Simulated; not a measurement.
# How TaC absorbs and reflects light

Aim: the dielectric function of TaC, and the optical constants that follow from it. The cell comes from an older database entry, whose edges can differ from later determinations, mostly by under a per cent.

Calculated with an electronic-structure code; DFT, PBE, plane-wave PAW, default files, scalar-relativistic, independent-particle optical response without local fields.

The database entry behind the starting cell differs from later determinations by our own check (0.1 to 0.3 % short, probably kX units), so it need not match the best structure at ambient conditions.

**1. The starting structure**

The structure is cubic, space group Fm-3m (No. 225). The conventional cell has a = 4.446 Å, b = 4.446 Å, c = 4.446 Å, α = 90.00°, β = 90.00°, γ = 90.00°. Nearest to Ta lie 6 C at 2.22 Å. Nearest to C lie 6 Ta at 2.22 Å. Farther neighbours are not listed.

**2. Ground state and bands**

First the ground state: is it a metal or has it a gap?

This step: DFT, PBE, plane-wave PAW, default files, scalar-relativistic, ground state.

The input, input.yaml:

```yaml
crystal:
  lattice:
    - [0.0, 2.223, 2.223]
    - [2.223, 0.0, 2.223]
    - [2.223, 2.223, 0.0]
  atoms:
    - { symbol: Ta, position: [0.0, 0.0, 0.0] }
    - { symbol: C, position: [0.5, 0.5, 0.5] }
kpoints:
  mp_grid: { grid: [9, 9, 9] }
  band_path:
    path:
      - [[0.0, 0.0, 0.0], [0.5, 0.0, 0.5], [0.5, 0.25, 0.75], [0.375, 0.375, 0.75], [0.0, 0.0, 0.0], [0.5, 0.5, 0.5], [0.625, 0.25, 0.625], [0.5, 0.25, 0.75], [0.5, 0.5, 0.5], [0.375, 0.375, 0.75]]
      - [[0.625, 0.25, 0.625], [0.5, 0.0, 0.5]]
    npoints: 7
scf:
  occupations: { method: fermi_dirac, width: 0.05 }
  n_extra_bands: 6
hamiltonian:
  xc: pbe
  pseudopotentials: { kind: paw }
output:
  forces: true
  stress: true
  populations: true
  write_bands: true
  write_density: true
  write_potential: true
  elf: true
  volumetric_format: npy
```

Run with:

```console
dft run input.yaml --threads 2 --pin off --max-ram 5120MiB --backend cpu --events-out ev --progress --plain --runs-dir out
```

Numbers of over 12 decimals in the logs are rounded to 6 here.

Log:

```text
scf.n_extra_bands = 6 over 9 filled bands (N_el = 17.0): the run solves 15 bands
Engine: dft, aarch64-unknown-linux-gnu
Pseudopotentials: kind: paw
Pseudopotential: Ta, paw, valence charge 13, recommended cutoff 420 eV (normal), Ta.paw
Pseudopotential: C, paw, valence charge 4, recommended cutoff 420 eV (normal), C.paw
Functional definition: PBE
  parameter kappa = 0.804
  parameter beta = 0.066725
  exchange = pbe_x(kappa = kappa, mu = beta*pi^2/3)
  correlation = pbe_c(beta = beta)
Crystal: 2 atoms, lattice volume = 21.971 Å³
Basis set: ecut = 420 eV, 411 PW (Γ), exchange–correlation on 48×48×48 points (8 copies of the dense FFT grid, shifted against one another)
Bands: 15, of which v1, the nominal top of the filled ones, is band 9 counted from 1 (8 counted from 0)
Symmetry: 48 space group operations
Space group: Fm-3m (ITA 225), of the structure as read, at distance tolerance 2.8e-5 Å
k-points: 35 of 729
Non-local potential: Ta, projectors of the file, l = 0: 3, l = 1: 2, l = 2: 2, l = 3: 1
Non-local potential: C, projectors of the file, l = 0: 2, l = 1: 2, l = 2: 1
PAW form: soft (Blöchl's): semilocal exchange-correlation on the pseudo side does not see the compensation charge
PAW one-centre angular grid: Ta, 590 points (default); XC on 64 Gauss nodes
PAW one-centre angular grid: C, 110 points (default); XC on 64 Gauss nodes
Initial density: superposition of atomic densities (neutral atoms: chi_scale 0, normalization atom), corrected by the library's trained network
Initial wavefunctions: pseudopotential atomic-orbital guess
Functional: x = pbe(κ = 0.804, μ = 0.219515), c = pbe(β = 0.066725)
SCF iter   1: F=—  HF=-10184.370624 eV  |F-HF|=—  |Δ(HF+E_count)|=         —  Δρ=2.97e-3  dr2=2.15e-3  ethr=1.77e-3  ⟨swp⟩=6.0  Hψ=2883  notcnv=0  defer=1
preconditioner: auto → none  [metal: Δε(μ)=0.117 eV  Ē_g=12.570 eV  σ=0.050 eV  W_gap=0.50  n_scr=8 (ndim 8)  ℏωp=23.8 eV  f_vac=0.000  D(μ)=1.28/eV (n_scr^D=14)  sad-step TF]
SCF iter   2: F=—  HF=-10184.370316 eV  |F-HF|=—  |Δ(HF+E_count)|=   3.08e-4  Δρ=2.21e-3  dr2=1.30e-3  ethr=1.27e-5  ⟨swp⟩=1.2  Hψ=831  notcnv=0  defer=2
SCF iter   3: F=—  HF=-10184.370100 eV  |F-HF|=—  |Δ(HF+E_count)|=   2.16e-4  Δρ=3.14e-4  dr2=1.88e-5  ethr=7.62e-6  ⟨swp⟩=1.7  Hψ=561  notcnv=0  defer=2
SCF iter   4: F=—  HF=-10184.370097 eV  |F-HF|=—  |Δ(HF+E_count)|=   2.70e-6  Δρ=6.30e-5  dr2=4.46e-7  ethr=1.11e-7  ⟨swp⟩=2.6  Hψ=752  notcnv=0  defer=2
iter 5 did not close the SCF: its close was put off for the readings that it lacked (scf_convergence_deferred on its scf_iter line)
SCF iter   5: F=-10184.370098 eV  HF=-10184.370098 eV  |F-HF|=2.66e-9  |Δ(HF+E_count)|=   2.31e-7  Δρ=1.10e-5  dr2=1.49e-8  ethr=2.62e-9  ⟨swp⟩=2.1  Hψ=636  notcnv=0  defer=2
SCF iter   6: F=-10184.370098 eV  HF=-10184.370098 eV  |F-HF|=2.62e-10  |Δ(HF+E_count)|=   8.59e-9  Δρ=1.83e-6  dr2=5.24e-10  ethr=8.76e-11  ⟨swp⟩=7.9  Hψ=2852  notcnv=0
SCF 1 converged in 6 iterations: F = -10184.370098 eV  dr2 = 5.24e-10
  greatest PAW one-centre occupation: 0.999 electrons in one spin orbital (limit 2), on the Ta atom at site 0 (counted from 0), in its partial waves of l = 0
NSCF: frozen V_eff on 72 k-points
SCF converged after 6 iterations
Free energy (F): -10184.370098 eV
Harris-Foulkes:  -10184.370098 eV  (|F-HF|=2.62e-10)
Internal energy: -10184.359478 eV  (E = F + TS)
E sigma→0 (E₀):  -10184.364788 eV
Entropy (-TS):   -0.010619 eV (-5.310 meV/atom)
Fermi energy:    20.116380 eV
--- Per-component energies (eV) ---
  E_band       = -62.098760
  E_kinetic    = 457.755196
  E_local      = -548.662084  (includes V_loc(G=0)·N_el)
  E_nonlocal   = 41.088919
  E_hartree    = 186.958650
  E_xc         = -268.380689
  E_vxc        = -266.112417  (∫ρ·V_xc dr)
  E_paw        = -8496.021586  (= ΣΔE_a)
  E_vpaw       = -120.085883  (= ΣTr[D̂ρ^β])
  E_aug_tail   = 0.000142  (compensation charges beyond the density's cutoff)
  E_ewald      = -1557.098026
  E_smearing   = -0.010619  (= −TS)
  E_closure    = 0.000000  (closes the sum)
  Σ components = -10184.370098   (vs F -10184.370098, Δ=0.00e0)
--- Forces (eV/Å), atoms counted from 1 ---
  atom   1  Ta    -0.00000000     0.00000000    -0.00000000
  atom   2  C      0.00000000    -0.00000000    -0.00000000
  max |Σ_I F_I| component: 7.23e-30 eV/Å
--- Stress (GPa, compression-positive) ---
        6.927401       0.000000      -0.000000
       -0.000000       6.927401      -0.000000
        0.000000      -0.000000       6.927401
  P = ⅓ Tr σ = 6.9274 GPa (69.274 kbar)
--- Band table (eV; the first three rows and the last of 35) ---
  k-point 0: bands = [... 5 lower, 18.8100, 18.8100, 18.8100, 19.6772, 19.6772, 19.6772, 20.8228, 20.8228, ... 2 higher]
  k-point 1: bands = [... 5 lower, 17.4165, 17.8896, 17.8896, 19.4089, 19.4089, 20.3776, 22.7007, 22.7007, ... 2 higher]
  k-point 2: bands = [... 5 lower, 15.4075, 16.3555, 16.3555, 20.2884, 20.2884, 21.0091, 25.3094, 25.3094, ... 2 higher]
  k-point 34: bands = [... 5 lower, 14.3952, 15.1390, 15.4687, 21.2267, 22.2166, 24.3030, 25.3238, 26.9661, ... 2 higher]
--- Löwdin populations: 2 sites ---
  site symbol       q [e]
     0     Ta     12.1354
     1      C      4.8082
  spilling = 0.003315 (of n_electrons = 17.000000)
```

Wall time 0.78 s (2 threads of Arm Neoverse V2, shared host); peak memory 0.28 GiB; 1.4 s of CPU time.

The column dr2 measures how far the density is from self-consistency, as an energy; F and HF (Harris–Foulkes) agree once it is small.

Read-outs, printed or worked out from the files:

| Item | Value |
| --- | --- |
| free energy | -10184.3701 eV |
| Fermi energy | 20.12 eV |
| electrons | 17 |
| symmetry operations | 48 |
| pressure | 6.927 GPa |
| volume | 21.97 Å³ |
| gap on the path | 0 eV |

There are states at the Fermi level within the smearing, so the occupations stay smeared and the carriers get a Drude term. The cell is left with a pressure of 6.9 GPa, as it stands unrelaxed at this level.

Electronic bands along the path, in eV, zero at the Fermi level; # counts the bands kept:

```
          point      #1     #2     #3     #4     #5     #6     #7    #8
              Γ  -14.79  -1.31  -1.31  -1.31  -0.44  -0.44  -0.44  0.71
0.43 of the way  -13.38  -5.51  -2.87  -2.39  -2.39   1.39   2.69  2.69
              X  -12.71  -4.58  -4.55  -1.72  -1.72   2.68   4.18  4.18
0.43 of the way  -12.40  -4.79  -4.71  -3.38  -0.86   3.76   3.97  4.18
              W  -11.80  -5.27  -4.97  -4.97   1.67   1.67   4.19  5.07
0.43 of the way  -11.85  -5.62  -4.92  -4.49   0.50   2.58   4.17  5.43
              K  -11.92  -5.88  -4.87  -3.81  -0.57   3.22   4.07  6.38
0.43 of the way  -12.08  -6.61  -4.89  -4.58   0.56   2.56   2.92  4.30
              Γ  -14.79  -1.31  -1.31  -1.31  -0.44  -0.44  -0.44  0.71
0.57 of the way  -12.75  -5.84  -4.45  -4.45   0.89   0.89   1.35  6.70
              L  -10.32  -8.73  -5.48  -5.48   2.79   2.79   3.78  5.40
0.43 of the way  -10.86  -7.98  -5.19  -5.08   1.67   2.74   3.41  7.20
              U  -11.92  -5.88  -4.87  -3.81  -0.57   3.22   4.07  6.38
0.43 of the way  -11.87  -5.73  -4.90  -4.25   0.10   2.83   4.15  5.69
              W  -11.80  -5.27  -4.97  -4.97   1.67   1.67   4.19  5.07
0.57 of the way  -10.98  -7.76  -5.13  -4.97   1.79   2.18   3.61  7.41
              L  -10.32  -8.73  -5.48  -5.48   2.79   2.79   3.78  5.40
0.43 of the way  -10.86  -7.98  -5.19  -5.08   1.67   2.74   3.41  7.20
              K  -11.92  -5.88  -4.87  -3.81  -0.57   3.22   4.07  6.38
      jump to U  -11.92  -5.88  -4.87  -3.81  -0.57   3.22   4.07  6.38
0.43 of the way  -12.42  -4.95  -4.70  -2.73  -1.51   3.85   4.17  4.24
              X  -12.71  -4.58  -4.55  -1.72  -1.72   2.68   4.18  4.18
```

The electronic bands as a text plot (rows in eV, shown from -8.0 to 8.0 only):

```
    7.7 |       *                   *  *     *       *      *
    7.0 | *    * ****         * ** *  *     ***     * *   **** **
    6.3 |*   **      *****        *     *  *  *******        **
    5.7 |              ** *              **     *  *   ***    *
    5.0 |   *        **    *   *     *           **
    4.3 |  *   ***********  **                 ******         ***
    3.7 |    **    **     *   *          ******      ***********
    3.0 |   *    **     ** ***      *   *********      *******  *
    2.3 | *    **    * *  * ** ***     ** **     *   *** *
    1.7 |  ****       *    *  * ** *  **    *     ****    *
    1.0 |***         **   *    *  *  **          *         *
    0.3 | *            *    ** ***  **       *  *           *
   -0.3 |*          *   **    * *****         **             *
   -1.0 |*         *           *****                          *
   -1.7 | *     ***             ** *                           **
   -2.3 | ******                ** *                           *
   -3.0 |   *                  *    *
   -3.7 |    **    *     *    **     *         *              *
   -4.3 |  *   **** *  ** * ***      **      ** *   *       ** **
   -5.0 |       *  ************        *   ************   ******
   -5.7 |   *  *      ****            * ***    *** *   ***    *
   -6.3 |    **             **                *     *        *
   -7.0 |                 **           *     *              *
   -7.7 |                                   *        *    **
         Γ       X    W  K        Γ      L     U  W     L   K|U X
```

ELF in the ac plane of the conventional cell at fractional y = 0.000, with atoms of Ta and C within 0.2 Å of it. It is the smooth field of the valence electrons, not physical close to the nuclei.

Values, 14 rows by 14 columns, each cell a mean:
```
0.33 0.65 0.57 0.26 0.59 0.72 0.41 0.29 0.62 0.73 0.38 0.36 0.67 0.45
0.68 0.66 0.37 0.22 0.55 0.75 0.72 0.70 0.76 0.69 0.36 0.24 0.54 0.67
0.39 0.30 0.18 0.24 0.43 0.55 0.59 0.59 0.58 0.49 0.31 0.19 0.24 0.36
0.37 0.37 0.35 0.30 0.24 0.22 0.26 0.27 0.25 0.22 0.25 0.31 0.36 0.38
0.73 0.72 0.62 0.35 0.18 0.37 0.57 0.59 0.49 0.26 0.22 0.49 0.69 0.73
0.52 0.69 0.72 0.37 0.30 0.66 0.65 0.56 0.67 0.49 0.25 0.58 0.76 0.62
0.12 0.52 0.73 0.37 0.39 0.68 0.33 0.15 0.56 0.59 0.27 0.59 0.70 0.29
0.29 0.62 0.73 0.38 0.36 0.67 0.45 0.33 0.65 0.57 0.26 0.59 0.72 0.41
0.70 0.76 0.69 0.36 0.24 0.54 0.67 0.68 0.66 0.37 0.22 0.55 0.75 0.72
0.59 0.58 0.49 0.31 0.19 0.24 0.36 0.39 0.30 0.18 0.24 0.43 0.55 0.59
0.27 0.25 0.22 0.25 0.31 0.36 0.38 0.37 0.37 0.35 0.30 0.24 0.22 0.26
0.59 0.49 0.26 0.22 0.49 0.69 0.73 0.73 0.72 0.62 0.35 0.18 0.37 0.57
0.56 0.67 0.49 0.25 0.58 0.76 0.62 0.52 0.69 0.72 0.37 0.30 0.66 0.65
0.15 0.56 0.59 0.27 0.59 0.70 0.29 0.12 0.52 0.73 0.37 0.39 0.68 0.33
```

Valence density in the ac plane of the conventional cell at fractional y = 0.000, with atoms of Ta and C within 0.2 Å of it. It is the smooth field of the valence electrons, not physical close to the nuclei.

Ten even steps from '0' (0.3 e/Å³) to '9' (4.4 e/Å³), each cell a mean:
```
99400233210279
85100122100037
21000001000002
00000001000000
11000145300001
32101599830012
33102898951123
32102799940023
21000378510012
10000022100000
10000000000000
53000011100014
98300123210159
89511233310289
```

(Continued in part 2 of 2.)

[Logs are printed without paths, hosts, clocks, repeated set-up lines and the standing remarks that a program may print on its own settings, such as how far it seeks lower states.]

[Hosts, paths, dates, database ids (printed as entryN), source tags and the programs' standing remarks are cut or masked in the printed files.]
